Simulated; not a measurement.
# A test for a periodic distortion in a T-VSe2 monolayer in a cell of 4 units, part 2 of 2

Does a charge-density wave form in a T-VSe2 monolayer in a cell of 4 units, and how would photoemission show it?

DFT, PBE, plane-wave PAW, default files, scalar-relativistic.

So far, work function, upper face (eV): step 2 (the plain sheet) 5.05; step 3 (relaxation) 4.98.

## 4. Unfolding onto the small cell

The supercell folds the bands of 4 small cells together. Projecting each state on the small cell's wave vectors undoes that and gives the initial-state part of what angle-resolved photoemission maps, without matrix elements.

File input.yaml:

```yaml
crystal:
  lattice:
    - [6.71, 0.0, 0.0]
    - [-3.355, 5.81103046, 0.0]
    - [0.0, 0.0, 18.067]
  atoms:
    - { symbol: Se, position: [0.1665075097, 0.3352446341, 0.5863180711] }
    - { symbol: Se, position: [0.6665155904, 0.8352537897, 0.5862999871] }
    - { symbol: Se, position: [0.6664267621, 0.3351805394, 0.5863097972] }
    - { symbol: Se, position: [0.1664421841, 0.8351792449, 0.5863145259] }
    - { symbol: V, position: [-0.0001347077, 0.5019329411, 0.4993088352], spin: 2.0 }
    - { symbol: V, position: [0.4998610986, 0.0019502291, 0.4993036247], spin: 2.0 }
    - { symbol: V, position: [0.4997208808, 0.501796386, 0.4992974452], spin: 2.0 }
    - { symbol: V, position: [-0.0002560404, 0.0018392745, 0.4992970469], spin: 2.0 }
    - { symbol: Se, position: [0.8331674654, 0.6685748719, 0.4122986353] }
    - { symbol: Se, position: [0.3331813926, 0.1685864993, 0.4122780921] }
    - { symbol: Se, position: [0.8331011021, 0.1685205553, 0.4122927464] }
    - { symbol: Se, position: [0.3330886222, 0.6685140248, 0.4122992427] }
magnetization:
  spin_polarized: true
kpoints:
  mp_grid: { grid: [12, 12, 1] }
scf:
  occupations: { method: fermi_dirac, width: 0.02 }
  n_extra_bands: 15
hamiltonian:
  xc: pbe
  pseudopotentials: { kind: paw }
output:
  forces: true
  write_potential: true
  volumetric_format: []
  efg: { contact_densities: true }
  dos:
    projected: true
    de: 0.05
    e_range: [-30, 12]
    method: { smearing: { sigma: 0.15, scheme: gaussian } }
  eigenstates:
    kpoints:
      - [-0.33333333, -0.33333333, 0.0]
      - [-0.375, -0.375, 0.0]
      - [-0.41666667, -0.41666667, 0.0]
      - [-0.45833333, -0.45833333, 0.0]
      - [0.5, 0.5, 0.0]
      - [0.45833333, 0.45833333, 0.0]
      # [... 29 more points ...]
      - [-0.25, 0.5, 0.0]
      - [-0.29166667, -0.41666667, 0.0]
    e_range: [-4.0, 2.5]
    unfold: { supercell_matrix: [[2, 0, 0], [0, 2, 0], [0, 0, 1]] }
```

The run is started by

```console
$ dft run input.yaml --threads 8 --pin off --max-ram 20480MiB --backend cpu --events-out ev --progress --plain --runs-dir out
```

Wall time 7.1 min (8 threads of Arm Neoverse V1, shared host); peak memory 7.7 GiB.

Numbers from this step:

```yaml
free_energy: -55410.6390 eV
energy_at_zero_smearing: -55410.6355 eV
smearing_term_ts: 0.007028 eV
fermi_energy: 0.3827 eV
magnetization: 2.624 μB
absolute_magnetization: 3.615 μB
dos_at_the_fermi_level: 5.796 states/eV/cell
work_function_upper_face: 4.998 eV
work_function_lower_face: 4.998 eV
```

A(k,E), total, spin up over k along the path and E. Zero: Fermi level.

Values in eV⁻¹, 12 rows by 16 columns, each cell a mean:
```
0.36 0.85 1.13 0.52 0.32 0.28 0.26 0.26 0.41 0.53 0.27 0.18 0.18 0.21 0.36 0.32
0.53 0.66 0.96 1.04 1.17 1.61 1.74 1.68 1.71 1.54 1.03 1.02 1.08 0.93 0.67 0.53
3.35 2.92 2.50 2.46 2.49 2.02 1.99 2.00 1.88 2.09 2.53 2.21 1.87 2.23 2.88 3.33
1.89 2.13 1.68 0.86 0.60 0.62 0.77 0.69 0.56 0.46 0.45 0.70 0.95 1.01 1.77 1.88
0.31 0.39 0.93 1.54 1.59 1.94 3.50 2.80 1.59 0.77 0.40 0.36 0.43 1.31 0.69 0.32
0.14 0.16 0.23 0.47 1.00 2.41 1.82 2.38 2.07 1.81 1.80 1.74 1.71 0.63 0.18 0.14
0.11 0.13 0.24 1.10 1.78 1.66 0.46 0.79 2.04 2.21 1.91 1.95 1.81 0.42 0.14 0.11
0.15 0.20 0.90 1.18 2.15 1.83 1.06 1.44 1.71 1.43 1.23 0.50 0.56 0.88 0.20 0.14
0.35 0.82 1.24 2.01 1.90 1.27 2.27 1.64 1.84 1.40 1.59 1.65 1.43 1.96 0.70 0.35
2.40 1.79 1.94 1.72 1.43 1.47 2.33 2.13 1.07 1.48 1.33 1.97 2.19 2.05 2.65 2.42
2.10 2.90 2.10 0.85 0.71 1.22 0.41 0.75 0.99 0.88 0.34 0.84 1.36 2.05 2.55 2.09
1.11 1.65 1.53 1.15 1.18 0.42 0.13 0.17 0.94 0.99 1.14 1.31 0.96 0.90 1.49 1.11
```
Columns: k along the path (Å⁻¹) from 0 to 2.95; rows upwards: E (eV) from -3.7 to 1.71.

A(k,E), total, spin dn over k along the path and E. Zero: Fermi level.

Ten even steps from '0' (0.07 eV⁻¹) to '9' (5.10 eV⁻¹), each cell a mean:
```
112233211000000011122333333211
444433343210001245664322234554
985432245653125654333333334479
345544332246675311101111111343
011243211123652110000000002310
000012333345864321000000013100
000000111126774333100000121000
000000000034235212332111210000
000000000142013321123333100000
000000001330002232111121000000
000000013220001113322222000000
000000132310000221223333100000
000001323520001443211001200000
000013235332113322320000110000
000022243123442141232100110000
001222543334853354334332242000
123225422224552123234566555321
664244112022123102001233445666
335651020131002201100112245433
234630121310000211100233345432
322432212100000021112211112323
013112122000000012232000000210
```
Columns: k along the path (Å⁻¹) from 0 to 2.95; rows upwards: E (eV) from -3.7 to 1.71.

Peaks of A(k,E) at the labelled points: for each region the eleven nearest the zero at most, each over 6 % of that point's highest, and the highest may be left out; weight and spread sum the levels within three half widths or 0.3 eV, so near peaks share levels. Peaks of the spectral function:

| point | weight on | E (eV) | A (1/eV) | weight near the peak | rms spread of levels (eV) |
| --- | --- | --- | --- | --- | --- |
| K | total | -3.28 | 4.786 | 2 | 0.001 |
| K | total | -2.7 | 7.966 | 4 | 0.049 |
| K | total | 0.48 | 5.863 | 3 | 0.064 |
| K | total | 1.14 | 6.744 | 3 | 0.007 |
| Γ | total | -2.16 | 7.74 | 6 | 0.153 |
| Γ | total | -0.44 | 5.671 | 3 | 0.083 |
| Γ | total | 0.28 | 6.39 | 3 | 0.071 |
| Γ | total | 0.78 | 8.771 | 5 | 0.16 |
| M | total | -3.16 | 3.756 | 2 | 0.078 |
| M | total | -2.34 | 6.03 | 4 | 0.133 |
| M | total | -1.02 | 6.596 | 3 | 0.015 |
| M | total | -0.42 | 2.694 | 1 | 0 |
| M | total | 0.4 | 2.629 | 2 | 0.224 |
| M | total | 0.86 | 3.005 | 2 | 0.138 |
| M | total | 1.1 | 2.96 | 2 | 0.138 |
| M | total | 1.6 | 2.455 | 1 | 0 |

The DOS has structure finer than the step of the table below, so its rows give means over 0.5 eV, whole bins alone (the curve runs from -16.2 to 1.88 eV). Peaks (eV: height): total -12.53: 19.3, -4.53: 15.9, -2.33: 19.2, 0.68: 17.4; Se 4p -4.62: 12.7, -3.23: 9.03, -2.33: 12.5, 0.88: 4.80; V 3d -2.33: 6.00, -0.33: 5.92, 0.68: 12.5; Se 4s -12.53: 17.7; V 4s -14.12: 0.734, -4.92: 0.514, 0.78: 0.199, 1.48: 0.171.

* holds the states left over by the projection beside any projected weight of its own. The DOS by E, zero at the Fermi level; means over each step; values in states/eV/cell:

| E (eV) | total | Se 4p | V 3d | Se 4s | V 4s | V 4p* |
| --- | --- | --- | --- | --- | --- | --- |
| -15.0 | 9.4e-5 | 0 | 0 | 6.0e-5 | 3.3e-5 | 0 |
| -14.5 | 0.583 | 0.00876 | 2.4e-4 | 0.376 | 0.197 | 3.9e-4 |
| -14.0 | 2.41 | 0.0680 | 0.00305 | 1.64 | 0.694 | 0.00501 |
| -13.5 | 4.45 | 0.151 | 0.0400 | 3.64 | 0.589 | 0.0197 |
| -13.0 | 9.57 | 0.298 | 0.345 | 8.42 | 0.453 | 0.0399 |
| -12.5 | 14.3 | 0.216 | 0.789 | 13.1 | 0.190 | 0.0461 |
| -12.0 | 0.636 | 0.00665 | 0.0353 | 0.589 | 0.00195 | 0.00210 |
| -11.5 | 0 | 0 | 0 | 0 | 0 | 0 |
| -11.0 | 0 | 0 | 0 | 0 | 0 | 0 |
| -10.5 | 0 | 0 | 0 | 0 | 0 | 0 |
| -10.0 | 0 | 0 | 0 | 0 | 0 | 0 |
| -9.5 | 0 | 0 | 0 | 0 | 0 | 0 |
| -9.0 | 0 | 0 | 0 | 0 | 0 | 0 |
| -8.5 | 0 | 0 | 0 | 0 | 0 | 0 |
| -8.0 | 0 | 0 | 0 | 0 | 0 | 0 |
| -7.5 | 0 | 0 | 0 | 0 | 0 | 0 |
| -7.0 | 0 | 0 | 0 | 0 | 0 | 0 |
| -6.5 | 0 | 0 | 0 | 0 | 1.5e-6 | 0 |
| -6.0 | 0.429 | 0.309 | 0.0665 | 0.00359 | 0.0459 | 0.00361 |
| -5.5 | 3.29 | 2.38 | 0.500 | 0.0573 | 0.317 | 0.0329 |
| -5.0 | 7.13 | 5.36 | 0.961 | 0.240 | 0.464 | 0.104 |
| -4.5 | 13.3 | 10.4 | 1.75 | 0.388 | 0.415 | 0.273 |
| -4.0 | 6.26 | 4.50 | 1.20 | 0.208 | 0.231 | 0.114 |
| -3.5 | 9.68 | 6.74 | 2.52 | 0.139 | 0.0927 | 0.187 |
| -3.0 | 12.2 | 8.03 | 3.67 | 0.246 | 0.0898 | 0.167 |
| -2.5 | 16.4 | 10.4 | 5.47 | 0.272 | 0.0840 | 0.230 |
| -2.0 | 11.9 | 8.36 | 3.04 | 0.224 | 0.0570 | 0.211 |
| -1.5 | 8.70 | 6.67 | 1.70 | 0.117 | 0.0321 | 0.180 |
| -1.0 | 5.50 | 3.23 | 2.11 | 0.0350 | 0.0141 | 0.112 |
| -0.5 | 6.27 | 1.52 | 4.59 | 0.0418 | 0.0171 | 0.105 |
| 0.0 | 6.39 | 1.29 | 4.94 | 0.0251 | 0.0212 | 0.114 |
| 0.5 | 14.3 | 3.23 | 10.8 | 0.0384 | 0.0869 | 0.136 |
| 1.0 | 14.4 | 3.99 | 10.1 | 0.0359 | 0.0910 | 0.128 |
| 1.5 | 8.27 | 1.32 | 6.74 | 0.0237 | 0.111 | 0.0727 |

This run's widths, added to any smearing of the DOS itself: Gaussian 0.2 eV, Lorentzian 0.1 eV plus 0.03 an eV of depth. The intensity by binding energy, zero at the Fermi level; values in % of the maximum within 13 eV:

| binding energy (eV) | 21.2 eV | 100 eV | 1486.7 eV | 5414.7 eV |
| --- | --- | --- | --- | --- |
| -1.0 | 0.934 | 1.21 | 0.737 | 0.364 |
| -0.5 | 1.76 | 2.68 | 1.20 | 0.554 |
| 0.0 | 19.5 | 40.9 | 8.89 | 3.15 |
| 0.5 | 38.5 | 78.9 | 18.2 | 6.60 |
| 1.0 | 36.1 | 41.9 | 27.0 | 12.1 |
| 1.5 | 54.6 | 38.7 | 49.1 | 23.3 |
| 2.0 | 70.7 | 60.4 | 61.1 | 29.1 |
| 2.5 | 94.3 | 97.6 | 75.8 | 35.3 |
| 3.0 | 72.5 | 69.5 | 60.5 | 28.6 |
| 3.5 | 58.2 | 49.6 | 50.2 | 23.8 |
| 4.0 | 41.0 | 29.0 | 38.8 | 19.4 |
| 4.5 | 69.7 | 38.3 | 69.0 | 34.6 |
| 5.0 | 40.2 | 22.9 | 40.4 | 20.6 |
| 5.5 | 19.6 | 12.0 | 19.3 | 9.75 |
| 6.0 | 5.35 | 3.44 | 5.40 | 2.80 |
| 6.5 | 1.77 | 1.26 | 1.97 | 1.13 |
| 7.0 | 1.04 | 0.815 | 1.32 | 0.828 |
| 7.5 | 0.711 | 0.624 | 1.08 | 0.743 |
| 8.0 | 0.527 | 0.527 | 0.997 | 0.747 |
| 8.5 | 0.410 | 0.483 | 1.01 | 0.818 |
| 9.0 | 0.330 | 0.478 | 1.12 | 0.960 |
| 9.5 | 0.272 | 0.514 | 1.33 | 1.20 |
| 10.0 | 0.228 | 0.607 | 1.72 | 1.61 |
| 10.5 | 0.195 | 0.803 | 2.45 | 2.35 |
| 11.0 | 0.168 | 1.24 | 3.97 | 3.89 |
| 11.5 | - | 2.43 | 8.03 | 7.97 |
| 12.0 | - | 8.01 | 26.7 | 26.7 |
| 12.5 | - | 28.2 | 94.0 | 94.1 |
| 13.0 | - | 21.7 | 77.9 | 77.6 |
| 13.5 | - | 10.6 | 42.5 | 42.2 |
| 14.0 | - | 5.30 | 22.0 | 21.7 |
| 14.5 | - | 2.36 | 9.57 | 9.44 |
| 15.0 | - | 1.01 | 3.80 | 3.74 |
| 15.5 | - | 0.602 | 2.17 | 2.13 |
| 16.0 | - | 0.417 | 1.45 | 1.41 |

Maxima picked by a test of local sharpness, so broad peaks and shoulders can be missing; peaks within 0.45 eV of a curve's cut are left out. Valence peaks, by row:

| photon energy (eV) | binding energy (eV) | height (% of the maximum within 13 eV) | main shell | its share (%) |
| --- | --- | --- | --- | --- |
| 21.2 | 4.55 | 71.13 | Se 4p | 85.59 |
| 21.2 | 2.35 | 100 | Se 4p | 68.31 |
| 21.2 | 0.35 | 41.71 | V 3d | 74.35 |
| 100 | 12.6 | 29.85 | Se 4s | 68.13 |
| 100 | 4.5 | 38.59 | V 3d | 75.11 |
| 100 | 2.4 | 100 | V 3d | 89.84 |
| 100 | 0.35 | 89.07 | V 3d | 98.12 |
| 1487 | 12.6 | 100 | Se 4s | 97.26 |
| 1487 | 4.55 | 70.53 | Se 4p | 90.12 |
| 1487 | 3.15 | 61.01 | Se 4p | 88.06 |
| 1487 | 2.3 | 81.67 | Se 4p | 87.99 |
| 1487 | 0.4 | 18.66 | Se 4p | 60.62 |
| 5415 | 12.6 | 100 | Se 4s | 98.79 |
| 5415 | 4.55 | 35.31 | Se 4p | 86.74 |
| 5415 | 3.15 | 28.94 | Se 4p | 89.44 |
| 5415 | 2.3 | 38.08 | Se 4p | 90.95 |

From the Fermi level. Planar mean, electrostatic potential against z:

| z (Å) | planar mean, electrostatic potential (eV) |
| --- | --- |
| 0.0 | 5.00 |
| 0.5 | 5.00 |
| 1.0 | 5.00 |
| 1.5 | 5.00 |
| 2.0 | 5.00 |
| 2.5 | 5.00 |
| 3.0 | 5.00 |
| 3.5 | 5.00 |
| 4.0 | 5.00 |
| 4.5 | 4.99 |
| 5.0 | 4.96 |
| 5.5 | 4.85 |
| 6.0 | 4.31 |
| 6.5 | 1.80 |
| 7.0 | -3.37 |
| 7.5 | -4.65 |
| 8.0 | -5.19 |
| 8.5 | -6.78 |
| 9.0 | -8.61 |
| 9.5 | -7.02 |
| 10.0 | -5.22 |
| 10.5 | -4.71 |
| 11.0 | -3.59 |
| 11.5 | 1.27 |
| 12.0 | 4.23 |
| 12.5 | 4.82 |
| 13.0 | 4.96 |
| 13.5 | 4.99 |
| 14.0 | 5.00 |
| 14.5 | 5.00 |
| 15.0 | 5.00 |
| 15.5 | 5.00 |
| 16.0 | 5.00 |
| 16.5 | 5.00 |
| 17.0 | 5.00 |
| 17.5 | 5.00 |

Shapes are the site's partial DOS without matrix elements, which overweights lines from ligand s bands. Intensity against emission energy less the core level's binding energy, zero at the Fermi level; read off at these points; values in % of the unpolarised maximum:

| emission energy less the core level's binding energy (eV) | Se K-beta valence | Se K-beta valence, E along x | Se K-beta valence, E along y | Se K-beta valence, E along z | Se L3-N1 | V L-alpha |
| --- | --- | --- | --- | --- | --- | --- |
| -16.00 | 1.86 | 1.87 | 1.87 | 1.85 | 7.50 | 0.243 |
| -15.50 | 2.11 | 2.12 | 2.12 | 2.07 | 11.0 | 0.310 |
| -15.00 | 2.42 | 2.46 | 2.46 | 2.34 | 17.5 | 0.427 |
| -14.50 | 2.82 | 2.89 | 2.89 | 2.68 | 29.2 | 0.677 |
| -14.00 | 3.29 | 3.40 | 3.40 | 3.07 | 48.2 | 1.35 |
| -13.50 | 3.76 | 3.91 | 3.91 | 3.46 | 73.9 | 3.35 |
| -13.00 | 4.12 | 4.27 | 4.27 | 3.80 | 96.6 | 7.14 |
| -12.50 | 4.31 | 4.44 | 4.44 | 4.05 | 94.7 | 8.50 |
| -12.00 | 4.40 | 4.49 | 4.49 | 4.23 | 65.7 | 4.78 |
| -11.50 | 4.55 | 4.60 | 4.60 | 4.44 | 36.6 | 1.83 |
| -11.00 | 4.85 | 4.89 | 4.89 | 4.77 | 20.4 | 0.921 |
| -10.50 | 5.34 | 5.37 | 5.37 | 5.26 | 12.6 | 0.665 |
| -10.00 | 6.04 | 6.09 | 6.09 | 5.94 | 8.50 | 0.587 |
| -9.50 | 7.00 | 7.07 | 7.07 | 6.84 | 6.15 | 0.582 |
| -9.00 | 8.29 | 8.41 | 8.41 | 8.04 | 4.69 | 0.623 |
| -8.50 | 10.0 | 10.3 | 10.3 | 9.62 | 3.73 | 0.708 |
| -8.00 | 12.5 | 12.8 | 12.8 | 11.8 | 3.08 | 0.849 |
| -7.50 | 16.0 | 16.6 | 16.6 | 14.8 | 2.64 | 1.08 |
| -7.00 | 21.2 | 22.2 | 22.2 | 19.2 | 2.39 | 1.52 |
| -6.50 | 28.9 | 30.6 | 30.6 | 25.6 | 2.36 | 2.65 |
| -6.00 | 40.0 | 42.4 | 42.4 | 35.2 | 2.66 | 6.33 |
| -5.50 | 54.1 | 56.9 | 56.9 | 48.7 | 3.48 | 14.1 |
| -5.00 | 69.1 | 71.0 | 71.0 | 65.2 | 4.63 | 25.0 |
| -4.50 | 81.3 | 81.0 | 81.0 | 82.1 | 5.32 | 34.5 |
| -4.00 | 89.6 | 85.7 | 85.7 | 97.4 | 5.07 | 41.4 |
| -3.50 | 95.5 | 88.3 | 88.3 | 110 | 4.73 | 60.0 |
| -3.00 | 99.4 | 90.4 | 90.4 | 117 | 4.80 | 85.7 |
| -2.82 | 100.0 | 90.7 | 90.7 | 119 | 4.82 | 93.7 |
| -2.72 | 100.0 | 90.6 | 90.6 | 119 | 4.81 | 97.1 |
| -2.50 | 99.1 | 89.8 | 89.8 | 118 | 4.71 | 99.7 |
| -2.00 | 92.4 | 84.0 | 84.0 | 109 | 4.09 | 78.4 |
| -1.50 | 79.8 | 73.3 | 73.3 | 92.6 | 3.09 | 55.2 |
| -1.00 | 64.1 | 59.9 | 59.9 | 72.4 | 2.17 | 62.0 |
| -0.50 | 48.7 | 46.1 | 46.1 | 53.7 | 1.56 | 80.5 |
| 0.00 | 35.8 | 34.0 | 34.0 | 39.1 | 1.13 | 55.0 |
| 0.50 | 26.0 | 24.7 | 24.7 | 28.4 | 0.822 | 15.4 |
| 1.00 | 19.2 | 18.2 | 18.2 | 21.0 | 0.639 | 4.12 |

The spectra weight each projected shell by its atomic cross section (Dirac–Hartree–Slater) and angular factor, for linear light with the analyser at 54.7° from the polarisation. Broadening, on top of any smearing of the DOS itself: a Gaussian of 0.2 eV and a Lorentzian of 0.1 eV plus 0.03 times the binding energy (full widths), Fermi edge at 20 K. Each atom is damped by exp[−depth/(λ cos θ)], θ = 30° from the normal, λ from the universal curve. Curves are cut 10 eV under the photon energy, above any shell that the free atom's threshold puts out of reach, or at the lower edge of the window: 11.2 eV at 21.2 eV, 16.2 eV at 100 eV, 16.2 eV at 1486.7 eV and 16.2 eV at 5414.7 eV. A star in tables and legends marks shells that hold the states left over by the projection (1.1 % of the filled ones), a stand-in for orbitals that the files don't project on. Dipole terms alone, which is rough above 3 keV; no background, satellites or final-state effects.

Share of each shell in the spectrum's area (%), by photon energy:

| shell | 21.2 eV | 100 eV | 1486.7 eV | 5414.7 eV |
| --- | --- | --- | --- | --- |
| Se 4s | 0.0 | 9.7 | 37.5 | 57.3 |
| Se 4p | 70.4 | 9.4 | 56.1 | 40.7 |
| V 3d | 29.5 | 80.4 | 5.0 | 0.5 |

States with weight above 0.08 nearest the zero at K of the zone, within the window kept, -4.0 to 1.7 eV (levels that the program groups as degenerate share a row):

| E (eV) | weight, total | spin |
| --- | --- | --- |
| -3.29 | 1.00 | down |
| -2.75 | 2.00 | up |
| -2.65 | 1.00 | down |
| -2.65 | 1.00 | down |
| 0.36 | 1.00 | up |
| 0.50 | 1.00 | up |
| 0.50 | 1.00 | up |
| 1.13 | 1.00 | down |
| 1.15 | 1.00 | down |
| 1.15 | 1.00 | down |

States with weight above 0.08 nearest the zero at Γ of the zone, within the window kept, -4.0 to 1.7 eV (levels that the program groups as degenerate share a row):

| E (eV) | weight, total | spin |
| --- | --- | --- |
| -0.46 | 1.00 | up |
| -0.46 | 1.00 | up |
| -0.28 | 1.00 | up |
| 0.25 | 1.00 | down |
| 0.25 | 1.00 | down |
| 0.40 | 1.00 | down |
| 0.76 | 1.00 | down |
| 0.76 | 1.00 | down |
| 0.82 | 1.00 | up |
| 0.82 | 1.00 | up |

The largest force component on a free atom is 0.005 eV/Å, so the atoms are at rest for these settings too. At the Fermi level the DOS is 5.80 states/eV a cell, and on the broadened curves V 3d holds 76 % of the total there.

## 5. Results

```json
{
 "least gap of the main run, on its meshes and path": "under 0.05 eV or none",
 "weight of the stored levels near the edges (6 eV each way at most) held by levels of under half a state": "3 %, in 1.5 levels a point",
 "work function, upper face": "5.00 eV",
 "strongest listed peak within 13 eV of the zero, at 1486.7 eV": "12.6 eV binding, mostly Se 4s",
 "strongest listed peak within 13 eV of the zero, at 21.2 eV": "2.4 eV binding, mostly Se 4p",
 "V 3d centre of the filled part": "-2.66 eV (3.9 states an atom)",
 "DOS at the Fermi level, a formula unit's cell": "1.45 against 1.47 states/eV in the plain cell (other meshes)"
}
```

In words: In a T-VSe2 monolayer in a cell of 4 units, 90 % of the unfolded weight of the stored levels near the edges (6 eV each way at most) lies in levels of weight 0.8 or more, which follow one band of the small cell, and 3 % in levels under 0.5 (counting the strongest levels, 40 or so a point); close or degenerate levels can share a band's weight without a visible splitting, and the cell has no clear gap on its mesh. The gain in energy isn't known, since no plain cell was relaxed on a matching mesh. After relaxation the atoms stand up to 0.00 Å off the plain lattice's sites, so the start's displacements died away: from this one start no distortion of this period was found. At 21.2 eV the valence spectrum has its highest listed peaks within 10.8 eV at 0.3 eV (V 3d), 2.4 eV (Se 4p) and 4.5 eV (Se 4p). At 1486.7 eV the valence spectrum has its highest listed peaks within 13 eV at 2.3 eV (Se 4p), 3.1 eV (Se 4p), 4.5 eV (Se 4p) and 12.6 eV (Se 4s). The shell named is the one with most of the intensity, cross sections included, not always the one with most states there. In the main run, from 1486.7 eV towards hard X-rays the Se 4s share grows by 20 points, as its cross section falls more slowly with photon energy than those of the shells it gains on. The state is magnetic, reached from one typed start. Point labels of the unfolded spectra are those of the small cell's ideal zone; band tables of other cells use their own zones, and a strained cell shifts the points a little. In an ordered cell, fractional weights come from the new period, which folds the small cell's bands onto each other and mixes them.

[Logs are printed without paths, hosts, clocks, repeated set-up lines and the standing remarks that a program may print on its own settings, such as how far it seeks lower states.]

[Hosts, paths, dates, database ids (printed as entryN), source tags and the programs' standing remarks are cut or masked in the printed files.]

[Maps of the electrostatic potential energy from the program leave out the sawtooth potential of an applied field or a dipole correction, so their vacuum need not be flat; work functions include it.]
